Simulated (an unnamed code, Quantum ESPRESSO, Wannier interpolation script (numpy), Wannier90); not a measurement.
# SnP: intrinsic spin Hall effect, part 2 of 2

How well does SnP turn a charge current into a spin current?

unnamed code; PBE, plane waves, spinors with spin–orbit coupling; Wannier interpolation.

So far. Step 2 (Self-consistent run): The run, held to time reversal, converged; its Fermi energy lies at 10.20 eV on this program's zero. Step 3 (The Wannier set): The run wrote the overlaps, projections and energies for the next step.

## 5. A changed input

Level of this step: Wannier interpolation of PBE plane-wave DFT on spinors with spin-orbit coupling, PAW potentials; rigid bands, intrinsic parts (Wannier interpolation script (numpy)).

One choice of the model is changed to see whether the results hang on it: neither subspace iterations nor spread descent (projections alone).

berry.in reads:

```
seed = w
model = projections
fermi_energy = 10.19956
temperature = 300
threads = 2
electrons = 9
meshes = 30 30 30  70 70 70
reduce_mesh = true
outer_window = -3.3 22.30
frozen_window = -3.3 13.20
start = atomic
broadening = 0.1
spread_steps = 0
subspace_iterations = 0
bands_file = bands.tsv
path = 0 0 0  -0 0 0.5  0.25 0.25 0.25  -0 0.5 0  0 0 0  0.5 0.5 -0.5
check_window = 1.5
```

Started as:

```sh
$ python berry.py berry.in
```

The program printed:

```text
Wannier interpolation of Berry-phase quantities

 bands 40, functions 16, k-points 125 (5 5 5), neighbours 10
 states in the outer window: 20 to 28; frozen: 10 to 14
 subspace: Omega_I = 28.6978 A^2 [...]; least singular value of the projections 1.45e-04; [...]; share on the trial orbitals 0.9824
 total spread 43.8780 A^2
   n      centre (A)                     spread (A^2)
   1    0.0000    0.0000   -0.0024     2.1788
   2    0.0000    0.0000   -0.0024     2.1788
   3    0.0000    0.0000   -0.2274     3.4473
   4    0.0000    0.0000   -0.2274     3.4473
   5    0.0000    0.0000    0.0942     3.7726
   6    0.0000    0.0000    0.0942     3.7726
[...]
sums are averaged over 16 operations of the point group (8 with time reversal)
 Fermi level of the model for 9 electrons at 300 K: 10.0875 eV (-112 meV from the typed one)

 bands on the path within 1.5 eV of the Fermi level: miss against the run's own, r.m.s. 134.2 meV, largest 872 meV (347 levels)
 model ready after 2 s

 anomalous Hall conductivity at the Fermi level (S/cm)
   mesh            T = 0: yz          zx          xy    |  T: yz          zx          xy       seconds   points summed
   30   30   30          0.0         0.0         0.0  |         0.0         0.0         0.0       5.3     27000
   70   70   70          0.0         0.0         0.0  |         0.0         0.0         0.0       6.0     30500
 mesh 30 30 30: spin Hall z:xy x:yz y:zx    -473.1      37.8      56.9; orbital    -907.8    -707.0    -484.9; Nernst   0.000   0.000   0.000
 mesh 70 70 70: spin Hall z:xy x:yz y:zx    -503.9      35.4      55.2; orbital    -910.7    -707.2    -483.2; Nernst   0.000   0.000   0.000
 largest part removed by the averaging on the shifted mesh 30 30 30 (noise of model and mesh): ahc 1, shc 39, ohc 3

 at the Fermi level, T = 300 K: states below 8.998, density of states 0.512 /eV a cell
[...]
plasma energies xx yy zz (eV):    8.698    8.698    3.361
[...]
spin Hall conductivity ((hbar/e) S/cm); rows current, columns field
   x         0.0        0.0        0.0
             0.0        0.0       35.4
             0.0      -55.2        0.0
   y         0.0        0.0      -35.4
             0.0        0.0        0.0
            55.2        0.0        0.0
   z         0.0     -503.9        0.0
           503.9        0.0        0.0
             0.0        0.0        0.0
 orbital (atom-centred) Hall conductivity ((hbar/e) S/cm); rows current, columns field
   x         0.0        0.0        0.0
             0.0        0.0     -707.2
             0.0      483.2        0.0
   y         0.0        0.0      707.2
             0.0        0.0        0.0
          -483.2        0.0        0.0
   z         0.0     -910.7        0.0
           910.7        0.0        0.0
             0.0        0.0        0.0
 Berry curvature dipole D_ab:   0.0000   0.0015   0.0000  -0.0015   0.0000   0.0000   0.0000   0.0000   0.0000

[...]
done after 13 s
```

The job ended after 13 s (2 threads of Arm Neoverse V2, shared host; peak memory 0.21 GiB).

This step gave:

- gauge-invariant spread: 28.70 Å²
- miss along the path near the Fermi energy, r.m.s.: 0.1342 eV
- miss along the path near the Fermi energy, largest: 0.8717 eV
- total spread: 43.88 Å²

The miss along the path goes from 71 to 134 meV r.m.s. That is beyond the limits, so its sums don't count.

## 6. Another try

One choice of the model is changed to see whether the results hang on it: a narrow outer window.

Edit berry.in of step 5 so:

```diff
@@ -8,8 +8,8 @@
 reduce_mesh = true
-outer_window = -3.3 22.30
 frozen_window = -3.3 13.20
+subspace_iterations = 15
+spread_steps = 150
 start = atomic
 broadening = 0.1
-spread_steps = 0
-subspace_iterations = 0
+outer_window = -3.3 18.25
 bands_file = bands.tsv
```

Started as:

```sh
$ python berry.py berry.in
```

The program printed:

```text
Wannier interpolation of Berry-phase quantities

 bands 40, functions 16, k-points 125 (5 5 5), neighbours 10
 states in the outer window: 16 to 22; frozen: 10 to 14
 subspace: Omega_I = 30.0386 A^2 after 14 iterations; least singular value of the projections 1.45e-04; spread descent 105 steps; share on the trial orbitals 0.9804
 total spread 42.6438 A^2
   n      centre (A)                     spread (A^2)
   1    0.0027    0.0000    0.5389     2.4057
   2    0.0027    0.0000    0.5389     2.4057
   3    0.0002    0.0000   -0.8733     2.1866
   4    0.0002    0.0000   -0.8733     2.1866
   5   -0.0083    0.0000    0.2505     4.3990
   6   -0.0083    0.0000    0.2505     4.3990
[...]
sums are averaged over 16 operations of the point group (8 with time reversal)
 Fermi level of the model for 9 electrons at 300 K: 10.0829 eV (-117 meV from the typed one)

 bands on the path within 1.5 eV of the Fermi level: miss against the run's own, r.m.s. 66.4 meV, largest 216 meV (337 levels)
 model ready after 5 s

 anomalous Hall conductivity at the Fermi level (S/cm)
   mesh            T = 0: yz          zx          xy    |  T: yz          zx          xy       seconds   points summed
   30   30   30          0.0         0.0         0.0  |         0.0         0.0         0.0       5.4     27000
   70   70   70          0.0         0.0         0.0  |         0.0         0.0         0.0       6.0     30500
 mesh 30 30 30: spin Hall z:xy x:yz y:zx    -475.7     121.0      51.8; orbital    -910.8    -670.9    -467.0; Nernst   0.000   0.000   0.000
 mesh 70 70 70: spin Hall z:xy x:yz y:zx    -479.8     116.4      51.4; orbital    -910.4    -669.2    -467.0; Nernst   0.000   0.000   0.000
 largest part removed by the averaging on the shifted mesh 30 30 30 (noise of model and mesh): ahc 0, shc 36, ohc 2

 at the Fermi level, T = 300 K: states below 8.999, density of states 0.510 /eV a cell
[...]
plasma energies xx yy zz (eV):    8.719    8.719    3.349
[...]
spin Hall conductivity ((hbar/e) S/cm); rows current, columns field
   x         0.0        0.0        0.0
             0.0        0.0      116.4
             0.0      -51.4        0.0
   y         0.0        0.0     -116.4
             0.0        0.0        0.0
            51.4        0.0        0.0
   z         0.0     -479.8        0.0
           479.8        0.0        0.0
             0.0        0.0        0.0
 orbital (atom-centred) Hall conductivity ((hbar/e) S/cm); rows current, columns field
   x         0.0        0.0        0.0
             0.0        0.0     -669.2
             0.0      467.0        0.0
   y         0.0        0.0      669.2
             0.0        0.0        0.0
          -467.0        0.0        0.0
   z         0.0     -910.4        0.0
           910.4        0.0        0.0
             0.0        0.0        0.0
 Berry curvature dipole D_ab:   0.0000   0.0153   0.0000  -0.0153   0.0000   0.0000   0.0000   0.0000   0.0000

[...]
done after 16 s
```

The job ended after 17 s (2 threads; peak memory 0.21 GiB; 29 s of CPU time).

This step gave:

```yaml
gauge_invariant_spread: 30.04 Å²
miss_along_the_path_near_the_fermi_energy_r_m_s: 0.06645 eV
miss_along_the_path_near_the_fermi_energy_largest: 0.2162 eV
total_spread: 42.64 Å²
```

The miss along the path goes from 71 to 66 meV r.m.s. That is beyond the limits, so its sums don't count.

## 7. Results

```yaml
hall_conductivities: none obtained
```

In words: No Hall value is taken from this chain: the model missed its limits, as told above.

[Logs and program files are shortened in this print: banners, set-up blocks, solver, clock and traceback lines can be left out without a mark of their own.]

[Logs are printed without paths, hosts, clocks, repeated set-up lines and the standing remarks that a program may print on its own settings, such as how far it seeks lower states.]

[Hosts, paths, dates, database ids (printed as entryN), source tags and the programs' standing remarks are cut or masked in the printed files.]

[Where a cell is said to come from a database of computed structures, the database is the Materials Project.]

[Lattice constants of own cells that a recipe calls measured were typed without a cited source.]

[This study's Quantum ESPRESSO runs used version 7.5.]
